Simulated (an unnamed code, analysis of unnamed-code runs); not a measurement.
## CsBr (Pm-3m), nudged elastic band: F_i hop between interstitial places (q = 0)

Wanted: path and barrier of a jump of F in CsBr (Pm-3m) at charge 0. The case: F_i hop between interstitial places, in a cell of 32 host atoms with 1 F put in.

Method: plane-wave PAW DFT, PBE; nudged elastic band between two relaxed defect structures, in the unnamed code.

### Step 1. The structure

The cell holds 33 atoms: 16 Cs, 16 Br and 1 F. Its edges and angles: a = 12.407 Å, b = 12.407 Å, c = 12.407 Å, α = 60.0°, β = 60.0°, γ = 60.0°. It derives from CsBr (space group Pm-3m). Nearest the centre at fractional (0.625, 0.438, 0.625): F33 at 0.78 Å, Br31 at 2.33 Å, Cs29 at 2.33 Å, Cs22 at 2.33 Å, Br8 at 3.20 Å, Br20 at 3.20 Å, Br23 at 3.88 Å, Cs14 at 4.45 Å.

The cell's shortest repeat is 12.4 Å.

### Step 2. Relaxation of the start point, charge 0

The ends come first: from an unrelaxed start the top is counted from too high an energy, and the barrier comes out too low. Small random displacements break the symmetry of the ideal sites, so that the defect can distort if it gains by it. The cell holds an odd number of electrons, so the run is spin-polarised with the moment held at 1 μB.

q0_M1.start/input.yaml

```yaml
crystal:
  lattice:
    - [0.0, 8.77293636, 8.77293636]
    - [8.77293636, 0.0, 8.77293636]
    - [8.77293636, 8.77293636, 0.0]
  atoms:
    - { symbol: Cs, position: [0.0, 0.0, 0.0] }
    - { symbol: Cs, position: [0.25, 0.25, 0.25] }
    - { symbol: Br, position: [0.125, 0.125, 0.125] }
    - { symbol: Br, position: [0.375, 0.375, 0.375] }
    - { symbol: Cs, position: [0.0, 0.0, 0.5] }
    - { symbol: Cs, position: [0.25, 0.25, 0.75] }
    - { symbol: Br, position: [0.125, 0.125, 0.625] }
    - { symbol: Br, position: [0.375, 0.375, 0.875] }
    - { symbol: Cs, position: [0.0, 0.5, 0.0] }
    - { symbol: Cs, position: [0.25, 0.75, 0.25] }
    - { symbol: Br, position: [0.125, 0.625, 0.125] }
    - { symbol: Br, position: [0.375, 0.875, 0.375] }
    - { symbol: Cs, position: [0.0, 0.5, 0.5] }
    - { symbol: Cs, position: [0.25, 0.75, 0.75] }
    - { symbol: Br, position: [0.125, 0.625, 0.625] }
    - { symbol: Br, position: [0.375, 0.875, 0.875] }
    - { symbol: Cs, position: [0.5, 0.0, 0.0] }
    - { symbol: Cs, position: [0.75, 0.25, 0.25] }
    - { symbol: Br, position: [0.625, 0.125, 0.125] }
    - { symbol: Br, position: [0.875, 0.375, 0.375] }
    - { symbol: Cs, position: [0.5, 0.0, 0.5] }
    - { symbol: Cs, position: [0.75, 0.25, 0.75] }
    - { symbol: Br, position: [0.625, 0.125, 0.625] }
    - { symbol: Br, position: [0.875, 0.375, 0.875] }
    - { symbol: Cs, position: [0.5, 0.5, 0.0] }
    - { symbol: Cs, position: [0.75, 0.75, 0.25] }
    - { symbol: Br, position: [0.625, 0.625, 0.125] }
    - { symbol: Br, position: [0.875, 0.875, 0.375] }
    - { symbol: Cs, position: [0.5, 0.5, 0.5] }
    - { symbol: Cs, position: [0.75, 0.75, 0.75] }
    - { symbol: Br, position: [0.625, 0.625, 0.625] }
    - { symbol: Br, position: [0.875, 0.875, 0.875] }
    - { symbol: F, position: [0.6875, 0.4375, 0.5625] }
basis:
  ecutwfc: 420
  xc_grid: 2
hamiltonian:
  xc: pbe
kpoints:
  mp_grid: { grid: [1, 1, 1] }
magnetization:
  spin_polarized: true
  initial_magnetization: 1
  spin_locking: { lock_magnetization: hard }
scf:
  occupations: { method: fixed }
  max_iter: 60
output:
  forces: true
relax:
  f_tol: 0.015
  max_steps: 70
  random_displacement: { amplitude: 0.03, seed: 7664 }
```

Started as:

```bash
> dft run input.yaml --threads 4 --pin off --max-ram 7536MiB --backend cpu --events-out ev --progress --plain --runs-dir out
```

Numbers of over 12 decimals in the logs are rounded to 6 here.

The log of the run:

```text
[... repeated set-up lines and file paths are left out, and long positions are rounded to six places ...]
The last accepted step is kept in <dir> (removed where the run ends without a failure and the disk answers)
Engine: dft, aarch64-unknown-linux-gnu
Pseudopotentials: kind: paw
Pseudopotential: Cs, paw, valence charge 9, recommended cutoff 420 eV (normal), Cs.paw
Pseudopotential: Br, paw, valence charge 7, recommended cutoff 420 eV (normal), Br.paw
Pseudopotential: F, paw, valence charge 7, recommended cutoff 420 eV (normal), F.paw
Functional definition: PBE
  parameter kappa = 0.804
  parameter beta = 0.066725
  exchange = pbe_x(kappa = kappa, mu = beta*pi^2/3)
  correlation = pbe_c(beta = beta)
Crystal: 33 atoms, lattice volume = 1350.408 Å³
Basis set: ecut = 420 eV, 26469 PW (Γ), exchange–correlation on 180×180×180 points (8 copies of the dense FFT grid, shifted against one another)
Bands: 165, of which v1, the nominal top of the filled ones, is band 132 counted from 1 (131 counted from 0)
Symmetry: 1 space group operations
k-points: 1
Non-local potential: Cs, projectors of the file, l = 0: 3, l = 1: 2, l = 2: 2, l = 3: 2
Non-local potential: Br, projectors of the file, l = 0: 2, l = 1: 2, l = 2: 2
Non-local potential: F, projectors of the file, l = 0: 2, l = 1: 2, l = 2: 1
PAW form: soft (Blöchl's): semilocal exchange-correlation on the pseudo side does not see the compensation charge
PAW one-centre angular grid: Cs, 194 points (default); XC on 64 Gauss nodes
PAW one-centre angular grid: Br, 110 points (default); XC on 64 Gauss nodes
PAW one-centre angular grid: F, 110 points (default); XC on 64 Gauss nodes
Initial density: superposition of atomic densities (chi_scale 0.1, normalization cell, long waves kept (reshape's long-wave potential 0.27 eV rms))
Starting moments: Σ|m| = 1 μB on 33 of 33 sites
Initial wavefunctions: pseudopotential atomic-orbital guess
Functional: x = pbe(κ = 0.804, μ = 0.219515), c = pbe(β = 0.066725)
SCF iter   1: F=—  HF=-136173.796876 eV  |F-HF|=—  |Δ(HF+E_count)|=         —  Δρ=6.37e-2 (↑6.37e-2 ↓6.31e-2)  dr2=4.33e2  dr2_m=7.53e-3  M=1.000 μB ∫|m|=1.007 μB  β_m=0.30  ethr=3.10e-3  ⟨swp⟩=7.0  Hψ=1155  notcnv=0  defer=60
preconditioner: auto → Resta (q_TF=auto, 2.077 Å⁻¹)  ε∞=3.1  [insulator: Δε(μ)=0.005 eV  Ē_g=9.996 eV  n_scr=180 (ndim 8)  ℏωp=14.4 eV  f_vac=0.000  ε∞_Penn≈3.1]
spin=Collinear: Resta preconditioning applied to the charge; magnetization (m = ρ↑ − ρ↓) channel mixes plain (no charge-response kernel on spin).
SCF iter   2: F=—  HF=-136136.493659 eV  |F-HF|=—  |Δ(HF+E_count)|=    3.73e1  Δρ=2.86e-2 (↑2.82e-2 ↓2.86e-2)  dr2=3.40e1  dr2_m=5.03e-2  M=1.000 μB ∫|m|=1.036 μB  β_m=0.27  ethr=3.10e-3  ⟨swp⟩=5.0  Hψ=1667  notcnv=0  defer=63
SCF iter   3: F=—  HF=-136128.591317 eV  |F-HF|=—  |Δ(HF+E_count)|=    7.90e0  Δρ=1.51e-2 (↑1.51e-2 ↓1.47e-2)  dr2=1.20e1  dr2_m=7.90e-2  M=1.000 μB ∫|m|=1.041 μB  β_m=0.64  ethr=3.10e-3  ⟨swp⟩=3.0  Hψ=670  notcnv=0  defer=60
SCF iter   4: F=—  HF=-136126.110516 eV  |F-HF|=—  |Δ(HF+E_count)|=    2.48e0  Δρ=1.65e-2 (↑5.42e-3 ↓1.65e-2)  dr2=5.71e0  dr2_m=4.76e-1  M=1.000 μB ∫|m|=1.088 μB  β_m=0.64  ethr=3.10e-3  ⟨swp⟩=5.0  Hψ=847  notcnv=0  defer=62
SCF iter   5: F=—  HF=-136125.232812 eV  |F-HF|=—  |Δ(HF+E_count)|=   8.78e-1  Δρ=2.98e-3 (↑1.42e-3 ↓2.98e-3)  dr2=4.17e-1  dr2_m=1.45e-2  M=1.000 μB ∫|m|=1.082 μB  β_m=0.72  ethr=2.17e-3  ⟨swp⟩=3.5  Hψ=624  notcnv=0  defer=59
SCF iter   6: F=—  HF=-136125.195984 eV  |F-HF|=—  |Δ(HF+E_count)|=   3.68e-2  Δρ=9.08e-4 (↑9.08e-4 ↓8.77e-4)  dr2=9.69e-2  dr2_m=6.32e-4  M=1.000 μB ∫|m|=1.096 μB  β_m=0.80  ethr=1.58e-4  ⟨swp⟩=4.5  Hψ=599  notcnv=0  defer=64
SCF iter   7: F=—  HF=-136125.186715 eV  |F-HF|=—  |Δ(HF+E_count)|=   9.27e-3  Δρ=6.51e-4 (↑6.22e-4 ↓6.51e-4)  dr2=3.91e-2  dr2_m=1.45e-3  M=1.000 μB ∫|m|=1.098 μB  β_m=0.74  ethr=3.69e-5  ⟨swp⟩=4.5  Hψ=427  notcnv=0  defer=63
SCF iter   8: F=—  HF=-136125.181978 eV  |F-HF|=—  |Δ(HF+E_count)|=   4.74e-3  Δρ=4.44e-4 (↑4.14e-4 ↓4.44e-4)  dr2=1.39e-2  dr2_m=1.09e-3  M=1.000 μB ∫|m|=1.098 μB  β_m=0.69  ethr=1.49e-5  ⟨swp⟩=3.0  Hψ=549  notcnv=0  defer=63
SCF iter   9: F=—  HF=-136125.179670 eV  |F-HF|=—  |Δ(HF+E_count)|=   2.31e-3  Δρ=1.59e-4 (↑1.59e-4 ↓7.42e-5)  dr2=8.79e-4  dr2_m=1.04e-4  M=1.000 μB ∫|m|=1.096 μB  β_m=0.85  ethr=5.28e-6  ⟨swp⟩=3.5  Hψ=530  notcnv=0  defer=63
SCF iter  10: F=—  HF=-136125.180345 eV  |F-HF|=—  |Δ(HF+E_count)|=   6.75e-4  Δρ=2.01e-5 (↑9.64e-6 ↓2.01e-5)  dr2=1.01e-5  dr2_m=9.08e-7  M=1.000 μB ∫|m|=1.096 μB  β_m=0.88  ethr=3.34e-7  ⟨swp⟩=2.5  Hψ=606  notcnv=0  defer=63
SCF iter  11: F=—  HF=-136125.180346 eV  |F-HF|=—  |Δ(HF+E_count)|=   1.45e-6  Δρ=8.24e-6 (↑4.13e-6 ↓8.24e-6)  dr2=1.80e-6  dr2_m=1.25e-7  M=1.000 μB ∫|m|=1.096 μB  β_m=0.93  ethr=2.14e-9  ⟨swp⟩=5.0  Hψ=1167  notcnv=0
SCF iter  12: F=-136125.180346 eV  HF=-136125.180346 eV  |F-HF|=1.11e-9  |Δ(HF+E_count)|=   1.21e-7  Δρ=1.43e-6 (↑8.08e-7 ↓1.43e-6)  dr2=1.03e-7  dr2_m=4.71e-9  M=1.000 μB ∫|m|=1.096 μB  ethr=6.83e-10  ⟨swp⟩=4.0  Hψ=915  notcnv=0
SCF 1 converged in 12 iterations: F = -136125.180346 eV  dr2 = 1.03e-7
  greatest PAW one-centre occupation: 0.939 electrons in one spin orbital (limit 2), on the F atom at site 32 (counted from 0), in its partial waves of l = 0
relax step   1: F+E_penalty+E_count = -136125.18034631 eV  Δ(F+E_penalty+E_count) = +0.000e0 eV  max|allowed force component| = 1.243e0 eV/Å  Δτ_max = 0.0000 Å  (12 SCF iters, dr2 threshold 5.63e-6 eV, accepted)
[... the SCF cycles and remarks between the steps are left out from here to the last step ...]
relax step   2: F+E_penalty+E_count = -136125.70603419 eV  Δ(F+E_penalty+E_count) = -5.257e-1 eV  max|allowed force component| = 3.951e-1 eV/Å  Δτ_max = 0.1913 Å  (7 SCF iters, dr2 threshold 9.66e-5 eV, accepted)
relax step   3: F+E_penalty+E_count = -136125.85901364 eV  Δ(F+E_penalty+E_count) = -1.530e-1 eV  max|allowed force component| = 3.709e-1 eV/Å  Δτ_max = 0.1901 Å  (8 SCF iters, dr2 threshold 9.76e-6 eV, accepted)
relax step   4: F+E_penalty+E_count = -136125.97405294 eV  Δ(F+E_penalty+E_count) = -1.150e-1 eV  max|allowed force component| = 3.102e-1 eV/Å  Δτ_max = 0.1951 Å  (8 SCF iters, dr2 threshold 1.39e-5 eV, accepted)
relax step   5: F+E_penalty+E_count = -136126.06238897 eV  Δ(F+E_penalty+E_count) = -8.834e-2 eV  max|allowed force component| = 2.233e-1 eV/Å  Δτ_max = 0.2000 Å  (8 SCF iters, dr2 threshold 6.73e-5 eV, accepted)
[...]
relax step  11: F+E_penalty+E_count = -136126.12430235 eV  Δ(F+E_penalty+E_count) = -1.585e-5 eV  max|allowed force component| = 2.958e-3 eV/Å  Δτ_max = 0.0019 Å  (6 SCF iters, accepted)
relax step  12: F+E_penalty+E_count = -136126.12431435 eV  Δ(F+E_penalty+E_count) = -1.200e-5 eV  max|allowed force component| = 2.863e-3 eV/Å  Δτ_max = 0.0031 Å  (7 SCF iters, accepted)
relax step  13: F+E_penalty+E_count = -136126.12518026 eV  Δ(F+E_penalty+E_count) = -8.659e-4 eV  max|allowed force component| = 1.991e-2 eV/Å  Δτ_max = 0.1505 Å  (10 SCF iters, accepted)
relax step  14: F+E_penalty+E_count = -136126.12713016 eV  Δ(F+E_penalty+E_count) = -1.950e-3 eV  max|allowed force component| = 8.595e-2 eV/Å  Δτ_max = 0.1951 Å  (10 SCF iters, dr2 threshold 3.71e-7 eV, accepted)
relax step  15: F+E_penalty+E_count = -136126.12023045 eV  Δ(F+E_penalty+E_count) = +6.900e-3 eV  max|allowed force component| = 1.202e-1 eV/Å  Δτ_max = 0.1953 Å  (8 SCF iters, dr2 threshold 7.39e-6 eV, rejected (line search))
relax step  16: F+E_penalty+E_count = -136126.11480027 eV  Δ(F+E_penalty+E_count) = +1.233e-2 eV  max|allowed force component| = 1.351e-1 eV/Å  Δτ_max = 0.0962 Å  (11 SCF iters, rejected (line search))
relax step  17: F+E_penalty+E_count = -136126.13360203 eV  Δ(F+E_penalty+E_count) = -6.472e-3 eV  max|allowed force component| = 5.199e-2 eV/Å  Δτ_max = 0.0481 Å  (9 SCF iters, accepted)
relax step  18: F+E_penalty+E_count = -136126.13762765 eV  Δ(F+E_penalty+E_count) = -4.026e-3 eV  max|allowed force component| = 1.213e-2 eV/Å  Δτ_max = 0.1000 Å  (9 SCF iters, dr2 threshold 9.89e-7 eV, accepted)
iter 1 solved again at ethr=4.09e-12 eV; its pass at ethr=3.10e-3 eV (dr2=1.08e-8 eV) is discarded
SCF iter   1: F=—  HF=-136126.137628 eV  |F-HF|=—  |Δ(HF+E_count)|=         —  Δρ=6.25e-7 (↑2.48e-7 ↓6.25e-7)  dr2=1.06e-8  dr2_m=1.13e-9  M=1.000 μB ∫|m|=1.097 μB  β_m=0.30  ethr=4.09e-12  ⟨swp⟩=1.0  Hψ=720  notcnv=0  defer=54
SCF iter   2: F=-136126.137628 eV  HF=-136126.137628 eV  |F-HF|=3.03e-9  |Δ(HF+E_count)|=   1.25e-9  Δρ=2.30e-7 (↑1.86e-7 ↓2.30e-7)  dr2=2.94e-9  dr2_m=1.51e-10  M=1.000 μB ∫|m|=1.097 μB  ethr=4.04e-12  ⟨swp⟩=3.0  Hψ=649  notcnv=0
SCF 19 converged in 2 iterations: F = -136126.137628 eV  dr2 = 2.94e-9
relax step  19: F+E_penalty+E_count = -136126.13762765 eV  Δ(F+E_penalty+E_count) = -4.860e-9 eV  max|allowed force component| = 1.214e-2 eV/Å  Δτ_max = 0.0000 Å  (2 SCF iters, accepted)
SCF converged after 2 iterations
Magnetization: 1.0000 μB (132.0000 up, 131.0000 down)
Absolute magnetization: 1.0849 μB (∫|ρ↑−ρ↓|, with the PAW one-centre terms)
Spin contamination: 0.0017 ħ² per cell (⟨S²⟩ above its minimum at these occupations)
Per-site moments (μB) at R_I (Å): [(0.000422895, 1.538865), (0.000147098, 1.487914), (0.021766, 1.543095), [... 30 left out ...]
Free energy (F): -136126.137628 eV
Harris-Foulkes:  -136126.137628 eV  (|F-HF|=3.03e-9)
Internal energy: -136126.137628 eV  (E = F + TS)
E sigma→0 (E₀):  -136126.137628 eV
Fermi energy:    2.891415 (↑ 2.891415, ↓ 2.606838) eV
--- Per-component energies (eV) ---
  E_band       = -1082.012096
  E_kinetic    = 4627.092631
  E_local      = -7913.110637  (includes V_loc(G=0)·N_el)
  E_nonlocal   = 1677.409789
  E_hartree    = 2454.517911
  E_xc         = -7115.043509
  E_vxc        = -3800.696480  (∫ρ·V_xc dr)
  E_paw        = -117212.635423  (= ΣΔE_a)
  E_vpaw       = -581.745197  (= ΣTr[D̂ρ^β])
  E_aug_tail   = 0.002013  (compensation charges beyond the density's cutoff)
  E_ewald      = -12644.370402
  E_smearing   = -0.000000  (= −TS)
  E_closure    = -0.000000  (closes the sum)
  Σ components = -136126.137628   (vs F -136126.137628, Δ=0.00e0)
--- Forces (eV/Å), atoms counted from 1 ---
  atom   1  Cs     0.00231560    -0.00315321    -0.00336336
  atom   2  Cs    -0.00153282     0.00324926     0.00245521
  atom   3  Br    -0.00456928    -0.00012589     0.00206921
  atom   4  Br    -0.00104514     0.00048160    -0.00142017
  atom   5  Cs     0.00030137     0.00025968    -0.00231177
  atom   6  Cs     0.00221125    -0.00270148     0.00392639
  atom   7  Br    -0.00253375     0.00450700    -0.00002433
  atom   8  Br     0.00220416     0.00065570     0.00286899
  atom   9  Cs    -0.00119097    -0.00262503     0.00231304
  atom  10  Cs     0.00263019     0.00251549    -0.00312238
  atom  11  Br    -0.00312267    -0.00043496     0.00474406
  atom  12  Br     0.00268957     0.00229887     0.00025246
  atom  13  Cs    -0.00068298    -0.00895953    -0.00576103
  atom  14  Cs    -0.00034544    -0.00831051    -0.01005725
  atom  15  Br     0.00070427     0.00149813    -0.00083002
  atom  16  Br     0.01214417     0.00039727     0.00210897
  atom  17  Cs     0.00218563     0.00325081     0.00411633
  atom  18  Cs    -0.00005987     0.00009872    -0.00217540
  atom  19  Br     0.00058411     0.00034715    -0.00183349
  atom  20  Br    -0.01011720     0.00020915    -0.00234322
  atom  21  Cs     0.00138243    -0.01176709     0.01052948
  atom  22  Cs     0.00014439    -0.00647048     0.00952738
  atom  23  Br    -0.00209074    -0.00051504    -0.00410903
  atom  24  Br     0.00264803    -0.00256164     0.00008959
  atom  25  Cs    -0.00009759     0.00793982    -0.01044088
  atom  26  Cs     0.00014887     0.00901433    -0.00642115
  atom  27  Br    -0.00255025    -0.00426009     0.00016300
  atom  28  Br     0.00295178     0.00068080    -0.00162911
  atom  29  Cs     0.00046279     0.00559731     0.00973610
  atom  30  Cs     0.00156120     0.01130040     0.01080005
  atom  31  Br    -0.01154392    -0.00047232    -0.00320431
  atom  32  Br    -0.00089919    -0.00166421    -0.00098548
  atom  33  F      0.00513597    -0.00027996    -0.00567237
  max |Σ_I F_I| component: 2.40e-5 eV/Å
--- Relaxed structure (19 steps of the walk, 17 accepted, 0 SCFs on fresh bases) ---
  F+E_penalty+E_count = -136126.13762765 eV   max|allowed force component| = 1.214e-2 eV/Å
  atoms:
    - { symbol: Cs, position: [-0.004427, -0.003746, 0.000584] }
    - { symbol: Cs, position: [0.252579, 0.243862, 0.247892] }
    - { symbol: Br, position: [0.135098, 0.110825, 0.115348] }
    - { symbol: Br, position: [0.372722, 0.373652, 0.377853] }
    - { symbol: Cs, position: [0.002678, -0.006547, 0.497952] }
    - { symbol: Cs, position: [0.249744, 0.250576, 0.746283] }
    - { symbol: Br, position: [0.123187, 0.123040, 0.625490] }
    - { symbol: Br, position: [0.375531, 0.373402, 0.874690] }
    - { symbol: Cs, position: [0.002507, 0.493933, -0.002298] }
    - { symbol: Cs, position: [0.249892, 0.741890, 0.254908] }
    - { symbol: Br, position: [0.123234, 0.621279, 0.127296] }
    - { symbol: Br, position: [0.375739, 0.870473, 0.377560] }
    - { symbol: Cs, position: [-0.011234, 0.496523, 0.500950] }
    - { symbol: Cs, position: [0.232373, 0.750347, 0.754319] }
    - { symbol: Br, position: [0.126203, 0.620082, 0.624037] }
    - { symbol: Br, position: [0.384002, 0.861936, 0.866282] }
    - { symbol: Cs, position: [0.504008, -0.003725, 0.000644] }
    - { symbol: Cs, position: [0.752316, 0.243769, 0.247703] }
    - { symbol: Br, position: [0.626224, 0.120192, 0.123924] }
    - { symbol: Br, position: [0.897671, 0.348608, 0.352610] }
    - { symbol: Cs, position: [0.496144, 0.013725, 0.490758] }
    - { symbol: Cs, position: [0.749515, 0.257388, 0.739933] }
    - { symbol: Br, position: [0.624879, 0.122855, 0.625659] }
    - { symbol: Br, position: [0.872898, 0.373323, 0.874726] }
    - { symbol: Cs, position: [0.496063, 0.486685, 0.018022] }
    - { symbol: Cs, position: [0.749569, 0.735776, 0.261476] }
    - { symbol: Br, position: [0.624802, 0.621400, 0.127150] }
    - { symbol: Br, position: [0.872720, 0.870562, 0.377489] }
    - { symbol: Cs, position: [0.510634, 0.496315, 0.500947] }
    - { symbol: Cs, position: [0.759574, 0.750277, 0.754328] }
    - { symbol: Br, position: [0.576472, 0.669913, 0.673982] }
    - { symbol: Br, position: [0.872632, 0.873627, 0.877886] }
    - { symbol: F, position: [0.721440, 0.525391, 0.529037] }
```

The job ended after 3.7 min (4 threads of Arm Neoverse V1, shared host; peak memory 1.8 GiB).

Relaxation path:

```tsv
step	energy less that of the first step (eV)	largest force component (eV/Å)
1	0.0000	1.2432
2	-0.5257	0.3951
3	-0.6787	0.3709
4	-0.7937	0.3102
5	-0.8820	0.2233
6	-0.9355	0.0787
7	-0.9398	0.0549
8	-0.9439	0.0055
9	-0.9439	0.0055
10	-0.9439	0.0031
11	-0.9440	0.0030
12	-0.9440	0.0029
13	-0.9448	0.0199
14	-0.9468	0.0859
15	-0.9399	0.1202
16	-0.9345	0.1351
17	-0.9533	0.0520
18	-0.9573	0.0121
19	-0.9573	0.0121
```

Relaxation steps 15, 16 were tried and not accepted.

The atoms that moved most (Å, from the sites as typed, ahead of the random displacement, the mean shift of all atoms taken out):

```tsv
atom	dx	dy	dz	length
F33	0.479	0.001	1.069	1.171
Br31	0.826	0.001	-0.032	0.826
Br20	-0.426	-0.001	-0.033	0.427
Br3	-0.207	0.001	-0.036	0.210
Cs14	0.043	-0.120	-0.152	0.198
Cs25	0.043	0.120	-0.151	0.198
Br16	-0.189	-0.001	-0.036	0.193
Cs13	-0.020	-0.094	-0.129	0.161
```

The relaxed structure:

```xyz
33
Lattice="0.0000 8.7729 8.7729 8.7729 0.0000 8.7729 8.7729 8.7729 0.0000" Properties=species:S:1:pos:R:3 pbc="T T T"
Cs   -0.0277   -0.0337   -0.0717
Cs    4.3141    4.3906    4.3552
Br    1.9842    2.1971    2.1575
Br    6.5929    6.5847    6.5479
Cs    4.3111    4.3920   -0.0339
Cs    8.7454    8.7381    4.3893
Br    6.5668    6.5681    2.1601
Br   10.9494   10.9681    6.5703
Cs    4.3131    0.0018    4.3552
Cs    8.7448    4.4286    8.7008
Br    6.5672    2.1979    6.5316
Br   10.9489    6.6086   10.9329
Cs    8.7508    4.2962    4.2574
Cs   13.2003    8.6562    8.6213
Br   10.9146    6.5818    6.5471
Br   15.1615   10.9687   10.9305
Cs   -0.0270    4.4273    4.3889
Cs    4.3117    8.7731    8.7386
Br    2.1416    6.5810    6.5483
Br    6.1517   10.9686   10.9335
Cs    4.4258    8.6580    4.4731
Cs    8.7494   13.0668    8.8335
Br    6.5667   10.9709    6.5598
Br   10.9491   15.3318   10.9330
Cs    4.4278    4.5100    8.6216
Cs    8.7488    8.8698   13.0308
Br    6.5670    6.5968   10.9329
Br   10.9491   10.9680   15.2937
Cs    8.7489    8.8745    8.8339
Cs   13.1998   13.2814   13.2458
Br   11.7899   10.9702   10.9345
Br   15.3659   15.3572   15.3198
F     9.2504   10.9704   10.9384
```

Neighbours of F33 at the end:

```tsv
atom	distance (Å)
Br31	2.539
Cs13	3.005
Cs26	3.007
Cs29	3.012
Cs22	3.013
Br20	3.099
Br28	4.675
Br24	4.681
Br12	4.681
Br8	4.687
```

This step gave:

- free energy: -136126.1376 eV
- total moment: 1 μB
- integral of the absolute spin density: 1.085 μB
- spin contamination: 0.001719
- largest move from the ideal geometry of this structure, a common shift of the far atoms taken out: 1.208 Å

The relaxation gained 0.957 eV and ended with a largest force component of 0.012 eV/Å.

(Part 1 of 4 ends here.)

[Logs are printed without paths, hosts, clocks, repeated set-up lines and the standing remarks that a program may print on its own settings, such as how far it seeks lower states.]

[Hosts, paths, dates, database ids (printed as entryN), source tags and the programs' standing remarks are cut or masked in the printed files.]
